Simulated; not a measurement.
# TlCl (Fm-3m): from the cell to its phonons, part 2 of 4

Wanted: phonon frequencies of TlCl (Fm-3m) and what follows from them.

DFT LDA, scalar-relativistic, plane waves, PAW; PAW set soft_1.

So far. Step 4 (Tight relaxation): The forces vanish by symmetry and the pressure is 0.000 GPa, within the tolerances set. The cell now holds 29.74 Å³/atom. The relaxed cell has a = 6.197 Å (conventional setting).

## Step 5: Modes at Γ

The zone centre comes first: it holds the modes that light can see, as far as symmetry allows. The response to a homogeneous field gives the Born charges and the dielectric tensor.

The input, input.yaml:

```yaml
crystal:
  lattice:
    - [0.0, 3.0983648508, 3.0983648508]
    - [3.0983648508, 0.0, 3.0983648508]
    - [3.0983648508, 3.0983648508, 0.0]
  atoms:
    - { symbol: Tl, position: [0.0, 0.0, 0.0] }
    - { symbol: Cl, position: [0.5, 0.5, 0.5] }
kpoints:
  mp_grid: { grid: [8, 8, 8] }
hamiltonian:
  xc: lda
  pseudopotentials: { kind: paw, paw: { folder: soft_1 }, xc_functional: pbe }
scf:
  occupations: { method: fixed }
output:
  eigenvalues: true
phonons:
  method: dfpt
  dielectric: true
  rigid_motions: translations
```

The run is started by

```sh
dft run input.yaml --threads 4 --pin off --max-ram 10240MiB --backend cpu --events-out ev --progress --plain --runs-dir out
```

Numbers of over 12 decimals in the logs are rounded to 6 here.

The log of the run:

```text
[...]
Crystal: 2 atoms, lattice volume = 59.488 Å³
Basis set: ecut = 420 eV, 1211 PW (Γ), exchange–correlation on 60×60×60 points (8 copies of the dense FFT grid, shifted against one another)
Bands: 14, of which v1, the nominal top of the filled ones, is band 10 counted from 1 (9 counted from 0)
Symmetry: 48 space group operations
k-points: 59 of 512 (irreducible under 8 space group operations, time reversal used)
[...]
SCF iter   1: F=—  HF=-12194.711211 eV  |F-HF|=—  |Δ(HF+E_count)|=         —  Δρ=4.17e-2  dr2=1.99e0  ethr=3.10e-3  ⟨swp⟩=4.6  Hψ=4050  notcnv=0  defer=85
[...]
SCF iter   8: F=-12194.013867 eV  HF=-12194.013867 eV  |F-HF|=3.82e-11  |Δ(HF+E_count)|=   2.93e-9  Δρ=2.81e-7  dr2=3.91e-11  ethr=1.00e-12  ⟨swp⟩=8.8  Hψ=6713  notcnv=0
SCF 1 converged in 8 iterations: F = -12194.013867 eV  dr2 = 3.91e-11
[...]
DFPT response loops at Γ: preconditioner auto → none (the input reference at scf.mixing.eps_inf says where Resta's filter doesn't serve); β = 0.50; Broyden in place of MSR1
── the response to a field inside a basis, on 8×8×8 k-points: an SCF that follows is theirs, and a resumed run solves both again ──
Bands: 11, of which v1, the nominal top of the filled ones, is band 10 counted from 1 (9 counted from 0)
k-points: 60 of 512 (irreducible under 12 space group operations)
[...]
Eigensolver: Dense (60 Hₖ)
SCF iter   1: F=—  HF=-12194.012580 eV  |F-HF|=—  |Δ(HF+E_count)|=         —  Δρ=6.72e-5  dr2=3.98e-7  ethr=1.00e-1
[...]
SCF iter   2: F=-12194.012581 eV  HF=-12194.012581 eV  |F-HF|=7.51e-8  |Δ(HF+E_count)|=   2.12e-7  Δρ=3.29e-5  dr2=9.63e-8  ethr=1.99e-9
SCF 1 converged in 2 iterations: F = -12194.012581 eV  dr2 = 9.63e-8
[...]
SCF converged after 8 iterations
Free energy (F): -12194.013867 eV
[...]
Internal energy: -12194.013867 eV  (E = F + TS)
E sigma→0 (E₀):  -12194.013867 eV
Fermi energy:    5.002451 eV
[...]
--- Band table (eV; the first three rows and the last of 59) ---
  k-point 0: bands = [... 6 lower, 0.5413, 2.5498, 2.5498, 2.5498, 11.9912, 11.9912, 11.9912, 13.4208]
  k-point 1: bands = [... 6 lower, 0.2186, 2.5845, 2.5845, 2.9537, 10.5949, 11.3257, 11.3257, 13.3018]
  k-point 2: bands = [... 6 lower, -0.3261, 2.6724, 2.6724, 3.7424, 8.7947, 10.3184, 10.3184, 13.2508]
  k-point 58: bands = [... 6 lower, 0.1982, 1.4838, 1.4838, 3.8093, 9.0349, 9.7777, 9.7777, 14.5419]
--- Phonons (Γ-DFPT): 2 representative perturbations + reference, on 59 of 512 k-points (Σ response iterations 6) ---
  k mesh reduced under 8 symmetry operations, with k and −k counted as one. Each operation leaves every solved perturbation unchanged. A smaller set is not considered because the run solves the response to a homogeneous field
  ASR residual: 3.975e-4 → 0.000e0 eV/Å²; symmetrization residual: 3.705e-6 eV/Å²
  ASR residual per site (eV/Å²): 3.98e-4 1.78e-4
  Γ frequencies (cm⁻¹): 0.00 0.00 0.00 89.51 89.51 89.51
  ε∞ (high-frequency dielectric tensor):
        5.156592    -0.000000     0.000000
       -0.000000     5.156592    -0.000000
        0.000000    -0.000000     5.156592
  ε⁰ (static dielectric tensor: ions relaxed, cell fixed):
       17.841192    -0.000000     0.000000
       -0.000000    17.841192    -0.000000
        0.000000    -0.000000    17.841192
  ε⁰ − ε∞ (ionic part):
       12.684601    -0.000000     0.000000
       -0.000000    12.684601    -0.000000
        0.000000    -0.000000    12.684601
  softest optical mode at Γ: 89.51 cm⁻¹; the repairs (sum rule, projections) moved no ω² at Γ by more than (1.24 cm⁻¹)²
  Born effective charges Z* (e; rows j = field, columns β = displacement):
    site 0:
         1.92651    0.00000    0.00000
        -0.00000    1.92651    0.00000
         0.00000    0.00000    1.92651
    site 1:
        -1.92651   -0.00000   -0.00000
         0.00000   -1.92651   -0.00000
        -0.00000   -0.00000   -1.92651
  Z* charge neutrality: 1.991e-3 e pre-enforcement
  solved inside a basis spanned on kpoints, on 8×8×8 k-points, its susceptibility summed on 12×12×12: ε∞ is read to err by 1.4e-2, Z* by 1.5e-2 e (field_mesh: kpoints solves on kpoints); Z* is corrected for what the basis lacks
  optical modes at Γ without the LO–TO term, one row a degenerate level:
      ω (cm⁻¹)  modes    IR ((D/Å)²/amu)
         89.51      3             8.5030
  optical modes at Γ + LO–TO along q̂ = [1.0000, 0.0000, 0.0000]:
      ω (cm⁻¹)  modes    IR ((D/Å)²/amu)
         89.51      2             5.6687
        166.49      1             2.8343
  optical modes at Γ + LO–TO along q̂ = [0.0000, 1.0000, 0.0000]:
      ω (cm⁻¹)  modes    IR ((D/Å)²/amu)
         89.51      2             5.6687
        166.49      1             2.8343
  optical modes at Γ + LO–TO along q̂ = [0.0000, 0.0000, 1.0000]:
      ω (cm⁻¹)  modes    IR ((D/Å)²/amu)
         89.51      2             5.6687
        166.49      1             2.8343
```

Elapsed: 9.2 s, on 4 threads of Intel Xeon Platinum 8488C (Sapphire Rapids), shared host; peak memory 0.64 GiB; 32 s of CPU time.

Numbers from this step:

```
sum-rule residual before enforcement                    : 3.98e-4 eV/Å²
miss of the charge sum rule                             : 0.001991 e
estimated error of the dielectric tensor                : 0.01419
estimated error of the Born charges                     : 0.01503 e
point group                                             : m-3m
highest optical mode at the zone centre (no LO-TO term) : 89.51 cm⁻¹
lowest optical zone-centre mode                         : 89.51 cm⁻¹
mean high-frequency dielectric constant                 : 5.157
largest Born charge (third of the trace)                : 1.927 e
mean static dielectric constant                         : 17.84
top of the zone-centre spectrum with the field          : 166.5 cm⁻¹
```

Without the LO-TO term. Patterns of degenerate modes are one choice out of their space. Modes at Γ, with each element's share of the kinetic energy:

```
mode  frequency (cm⁻¹)  symmetry  Tl %  Cl %
   1               0.0  acoustic    85    15
   2               0.0  acoustic    85    15
   3               0.0  acoustic    85    15
   4              89.5       T1u    15    85
   5              89.5       T1u    15    85
   6              89.5       T1u    15    85
```

Displacements in mode 4 (89.5 cm⁻¹), the largest set to 1:
```
Tl1  0.00  0.01 -0.17
Cl2  0.00 -0.08  1.00
```

Optical modes at the zone centre, without and with the macroscopic field of the longitudinal modes; each column is sorted by frequency, so a row need not hold one and the same mode. Modes with and without the field, by row:

```
rank among optical modes  no field (cm⁻¹)  q along (1, 0, 0) (cm⁻¹)
                       1             89.5                      89.5
                       2             89.5                      89.5
                       3             89.5                     166.5
```

Born charge (rows field, columns displacement) (e), principal values of the symmetric part by kind of site:

```
atom  atoms with these values    low  middle   high   mean
 Tl1                        1   1.93    1.93   1.93   1.93
 Cl2                        1  -1.93   -1.93  -1.93  -1.93
```

In full for Cl2:

```
-1.93  0.00  0.00
 0.00 -1.93  0.00
 0.00  0.00 -1.93
```

High-frequency dielectric tensor:

```
5.16 0.00 0.00
0.00 5.16 0.00
0.00 0.00 5.16
```

Static dielectric tensor (ions relaxed, fixed cell):

```
17.84  0.00  0.00
 0.00 17.84  0.00
 0.00  0.00 17.84
```

Transverse modes. Infrared lines, with heights relative to the strongest:

```
position (cm⁻¹)  label  relative intensity
             90    T1u                 100
```

Before it was imposed, the acoustic sum rule was missed by 4.0e-4 eV/Å² and the charge sum rule by 0.0020 e. Small misses are needed for a sound result but don't prove that mesh and cutoff are converged. The lowest optical mode is real, 89.5 cm⁻¹.

(Part 2 of 4 ends here.)

[Logs are printed without paths, hosts, clocks, repeated set-up lines and the standing remarks that a program may print on its own settings, such as how far it seeks lower states.]

[Hosts, paths, dates, database ids (printed as entryN), source tags and the programs' standing remarks are cut or masked in the printed files.]
